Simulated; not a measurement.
# Optical response of a layer of MnClF (model structure)

Wanted: the polarisability per area and the absorbance of a MnClF (model structure) sheet. The structure is a model built here, which may or may not match a known phase.

Program: an electronic-structure code. Level of theory: DFT, PBE+U, plane-wave PAW, default files, scalar-relativistic, independent-particle optical response without local fields. Results are calculated unless marked as measured.

Report form: the programs' logs are mostly left out.

### 1. Starting point

The cell holds 3 atoms: 1 Mn, 1 Cl and 1 F. Cell: a = 3.251 Å, b = 3.251 Å, c = 28.936 Å, α = 90.0°, β = 90.0°, γ = 60.0°. The Cl of the upper face replaced by F in a single layer of MnCl2. Vacuum lies along c. The height across the vacuum is the one that the program set for its solve, not the one typed.

### 2. Relaxation

Spectra hang on bond lengths, so the cell is first brought to its minimum.

This step: DFT, PBE+U, plane-wave PAW, default files, scalar-relativistic, relaxation.

Contents of input.yaml:

```yaml
crystal:
  lattice:
    - [3.25077259, 0.0, 0.0]
    - [1.6253863, 2.81525165, 0.0]
    - [0.0, 0.0, 18.91166667]
  atoms:
    - { symbol: Mn, position: [0.66666667, 0.66666667, 0.5], spin: 4.0 }
    - { symbol: Cl, position: [0.33333333, 0.33333333, 0.43210886] }
    - { symbol: F, position: [0.0, 0.0, 0.56789114] }
  periodic: [true, true, false]
magnetization:
  spin_polarized: true
kpoints:
  mp_grid: { grid: [9, 9, 1] }
scf:
  occupations: { method: fermi_dirac, width: 0.05 }
hamiltonian:
  xc: pbe
  pseudopotentials: { kind: paw }
  hubbard: [{ species: Mn, l: d, u_eff: 3.9 }]
output:
  forces: true
  stress: true
relax:
  f_tol: 0.02
  max_steps: 50
  cell: {}
```

The run is started by

```sh
dft run input.yaml --threads 4 --pin off --max-ram 8192MiB --backend cpu --events-out ev --progress --plain --runs-dir out
```

It took 13 s on 4 threads of AMD EPYC 9R45, shared host; peak memory 0.75 GiB; 48 s of CPU time.

With the open boundary the program solves in a cell lengthened to 28.9 Å along the normal; volumes below are of that cell.

Relaxation path:

| step | energy less that of the first step (eV) | largest force component (eV/Å) | volume (Å³) |
| --- | --- | --- | --- |
| 1 | 0.0000 | 4.5117 | 264.81 |
| 2 | -0.7935 | 1.4411 | 291.25 |
| 3 | -0.9427 | 0.3345 | 302.51 |
| 4 | -0.9532 | 0.0680 | 309.77 |
| 5 | -0.9538 | 0.0073 | 309.03 |
| 6* | -0.9941 | 0.0051 | 309.03 |
| 7 | -0.9976 | 0.0116 | 314.30 |
| 8 | -0.9974 | 0.0028 | 316.34 |
| 9* | -0.9997 | 0.0024 | 316.34 |
| 9* | -0.9997 | 0.0024 | 316.34 |

Relaxation steps marked * repeat the geometry before them on a plane-wave basis chosen anew for their cell, so energy and pressure can jump there.

Forces are held to the 6 operations that the run works with; a distortion that breaks them can't arise in this run.

| cell as run | before | after | change |
| --- | --- | --- | --- |
| a (Å) | 3.251 | 3.553 | +9.3 % |
| b (Å) | 3.251 | 3.553 | +9.3 % |

The atoms that moved most (Å, along periodic axes as changes of fractional coordinates times the final cell, across vacuum about the mean position):

| atom | dx | dy | dz | length |
| --- | --- | --- | --- | --- |
| Mn1 | 0.000 | 0.000 | 0.195 | 0.195 |
| F3 | 0.000 | 0.000 | -0.191 | 0.191 |

The relaxed structure:

```xyz
3
Lattice="3.5530 0.0000 0.0000 1.7765 3.0770 0.0000 0.0000 0.0000 28.9357" Properties=species:S:1:pos:R:3
Mn    3.5530    2.0513    9.6508
Cl    1.7765    1.0257    8.1684
F     0.0000    0.0000   10.5484
```

The relaxation ends with a largest force component of 0.0024 eV/Å.

### 3. Ground state and bands

First the ground state: is it a metal or has it a gap?

This step: DFT, PBE+U, plane-wave PAW, default files, scalar-relativistic, ground state.

Contents of input.yaml:

```yaml
crystal:
  lattice:
    - [3.5529778026, -3.2e-09, 0.0]
    - [1.776488904, 3.0769690346, 0.0]
    - [0.0, 0.0, 28.9357384381]
  atoms:
    - { symbol: Mn, position: [0.6666666667, 0.6666666667, 0.3335248097], spin: 4.0 }
    - { symbol: Cl, position: [0.3333333333, 0.3333333333, 0.2822929623] }
    - { symbol: F, position: [0.0, 0.0, 0.3645442832] }
  periodic: [true, true, false]
magnetization:
  spin_polarized: true
kpoints:
  mp_grid: { grid: [9, 9, 1] }
  band_path:
    path:
      - [0.0, 0.0, 0.0]
      - [0.0, -0.5, 0.0]
      - [0.33333333, -0.33333333, 0.0]
      - [0.0, 0.0, 0.0]
    npoints: 20
scf:
  occupations: { method: fermi_dirac, width: 0.05 }
  n_extra_bands: 9
hamiltonian:
  xc: pbe
  pseudopotentials: { kind: paw }
  hubbard: [{ species: Mn, l: d, u_eff: 3.9 }]
output:
  forces: true
  stress: true
  populations: true
  write_bands: true
```

Elapsed: 5.2 s, on 4 threads; peak memory 1 GiB; 20 s of CPU time.

This step gave:

```
free energy            : -5788.2827 eV
Fermi energy           : -5.206 eV
gap by band count      : 3.348 eV
magnetization          : 5.000 μB
absolute magnetization : 5.001 μB
site moments           : 4.316, 0.06498, 0.05993 μB
electrons              : 29
symmetry operations    : 6
gap on the k-mesh      : 3.348 eV
gap on the path        : 3.348 eV
```

There is a gap, 3.35 eV on the path, so no carriers' term is needed.

Both spins together. The electronic bands at the labelled points (eV, zero at the Fermi level; v1 is the highest filled band, c1 the lowest empty one):

| point | v4 | v3 | v2 | v1 | c1 | c2 | c3 | c4 |
| --- | --- | --- | --- | --- | --- | --- | --- | --- |
| Γ | -2.68 | -2.68 | -1.71 | -1.71 | 1.64 | 2.41 | 2.98 | 2.98 |
| halfway | -3.50 | -2.99 | -2.63 | -1.90 | 2.78 | 2.96 | 3.15 | 3.27 |
| M | -3.53 | -3.26 | -2.42 | -1.98 | 2.67 | 3.32 | 3.47 | 3.61 |
| halfway | -3.65 | -3.51 | -2.56 | -2.15 | 2.87 | 3.24 | 3.41 | 3.50 |
| K | -3.99 | -3.54 | -2.88 | -2.10 | 3.06 | 3.15 | 3.33 | 3.46 |
| halfway | -3.49 | -3.20 | -2.52 | -2.18 | 2.92 | 3.08 | 3.31 | 3.31 |
| Γ | -2.68 | -2.68 | -1.71 | -1.71 | 1.64 | 2.41 | 2.98 | 2.98 |

### 4. Spectrum

With the density converged, the vertical transitions are summed over the zone.

This step: DFT, PBE+U, plane-wave PAW, default files, scalar-relativistic, independent-particle optical response without local fields.

input.yaml, the sections that differ from step 3:

```yaml
kpoints:
  mp_grid: { grid: [9, 9, 1] }
scf:
  occupations: { method: gaussian, width: 0.02 }
output:
  optics:
    e_range: [0, 12]
    de: 0.05
    sigma: 0.1
    nscf_kmesh: { grid: [15, 15, 1] }
    bands: { spectra_wanted_up_to: 12 }
# crystal, magnetization, hamiltonian: as in step 3
```

It took 23 s on 4 threads; peak memory 1.5 GiB.

Numbers from this step:

```
static polarisability along x                         : 0.9221 Å
onset (0.5 % absorbance, or the direct gap if higher) : 5.145 eV
strongest absorbance peak                             : 9.440 eV
peak absorbance                                       : 9.996 %
least direct gap on the mesh                          : 3.348 eV
bands summed                                          : 46
spectra valid up to                                   : 16.11 eV
program's estimate of the k-sum error in Im epsilon   : 0.06 %
electrons in the f-sum                                : 11.31
```

The absorbance of the free sheet, E ∥ x or y has structure finer than the step of the table below, so its rows give means over 0.5 eV, whole bins alone (the curve runs from 0 to 12 eV). Peaks (eV: height): 6.80: 7.64, 7.55: 8.13, 8.10: 6.84, 8.95: 8.81, 9.45: 9.98, 10.60: 9.03, 11.80: 9.47.

The absorbance of the free sheet, E ∥ x or y by photon energy; means over each step:

| photon energy (eV) | absorbance of the free sheet, E ∥ x or y (%) |
| --- | --- |
| 3.0 | 1.3e-4 |
| 3.5 | 0.0270 |
| 4.0 | 0.0606 |
| 4.5 | 0.0900 |
| 5.0 | 0.273 |
| 5.5 | 1.55 |
| 6.0 | 3.63 |
| 6.5 | 4.60 |
| 7.0 | 6.30 |
| 7.5 | 6.39 |
| 8.0 | 6.15 |
| 8.5 | 6.67 |
| 9.0 | 8.17 |
| 9.5 | 8.38 |
| 10.0 | 7.54 |
| 10.5 | 8.44 |
| 11.0 | 7.67 |
| 11.5 | 7.62 |

The Im polarisability per area, E ∥ x or y has structure finer than the step of the table below, so its rows give means over 0.25 eV, whole bins alone (the curve runs from 0 to 12 eV). Peaks (eV: height): 6.800: 1.92, 7.550: 1.84, 8.100: 1.43, 8.950: 1.70, 9.450: 1.85, 10.600: 1.47, 11.800: 1.40.

The Im polarisability per area, E ∥ x or y by photon energy; means over each step:

photon energy (eV), Im polarisability per area, E ∥ x or y (Å) and a bar:
```
     3.00       0.00 
     3.25       0.00 
     3.50       0.01 
     3.75       0.02 
     4.00       0.02 
     4.25       0.03 
     4.50       0.03 #
     4.75       0.04 #
     5.00       0.07 #
     5.25       0.18 ###
     5.50       0.40 #######
     5.75       0.91 ################
     6.00       1.04 ##################
     6.25       0.87 ###############
     6.50       1.07 ##################
     6.75       1.74 ##############################
     7.00       1.49 ##########################
     7.25       1.12 ###################
     7.50       1.57 ###########################
     7.75       1.43 #########################
     8.00       1.27 ######################
     8.25       1.21 #####################
     8.50       1.27 ######################
     8.75       1.65 ############################
     9.00       1.63 ############################
     9.25       1.40 ########################
     9.50       1.64 ############################
     9.75       1.34 #######################
    10.00       1.23 #####################
    10.25       1.35 #######################
    10.50       1.39 ########################
    10.75       1.32 #######################
    11.00       1.20 #####################
    11.25       1.08 ###################
    11.50       1.09 ###################
    11.75       1.31 #######################
```

The Re polarisability per area, E ∥ x or y by photon energy:

| photon energy (eV) | Re polarisability per area, E ∥ x or y (Å) |
| --- | --- |
| 0.0 | 0.922 |
| 0.5 | 0.925 |
| 1.0 | 0.934 |
| 1.5 | 0.950 |
| 2.0 | 0.974 |
| 2.5 | 1.01 |
| 3.0 | 1.05 |
| 3.5 | 1.12 |
| 4.0 | 1.20 |
| 4.5 | 1.32 |
| 5.0 | 1.58 |
| 5.5 | 2.01 |
| 6.0 | 1.43 |
| 6.5 | 1.75 |
| 7.0 | 0.918 |
| 7.5 | 1.33 |
| 8.0 | 0.853 |
| 8.5 | 1.03 |
| 9.0 | 0.399 |
| 9.5 | 0.0461 |
| 10.0 | 0.158 |
| 10.5 | 0.155 |
| 11.0 | -0.125 |
| 11.5 | 0.00898 |
| 12.0 | -0.263 |

### 5. Results

```json
{
  "gap on the path": "3.35 eV",
  "static polarisability along x": "0.922 Å",
  "onset (0.5 % absorbance, or the direct gap if higher)": "5.15 eV",
  "strongest absorbance peak": "9.44 eV",
  "peak absorbance": "10.00 %"
}
```

At this level (PBE+U, independent particles) the MnClF sheet has a static in-plane polarisability of 0.92 Å and absorbs 0.0 % of green light at normal incidence. The absorbance passes 0.5 % only at 5.15 eV, 1.80 eV above the least direct gap: the lowest transitions are weak or forbidden for this polarisation, or few states take part. In the base run the highest peak of the absorbance is 10.0 % of normally incident light, at 9.44 eV (E ∥ x, up to 12 eV). Excitons and phonon-assisted transitions are missing, and so are local fields. In the base run ε includes the program's bounded estimate of what the bands above those summed add. The magnetic state comes from one start and need not be the lowest. In the base run the cell is 28.9 Å high, and the in-plane polarisability is (ε − 1) times that height over 4π; a run in another cell uses its own height.

[Logs are printed without paths, hosts, clocks, repeated set-up lines and the standing remarks that a program may print on its own settings, such as how far it seeks lower states.]

[Hosts, paths, dates, database ids (printed as entryN), source tags and the programs' standing remarks are cut or masked in the printed files.]
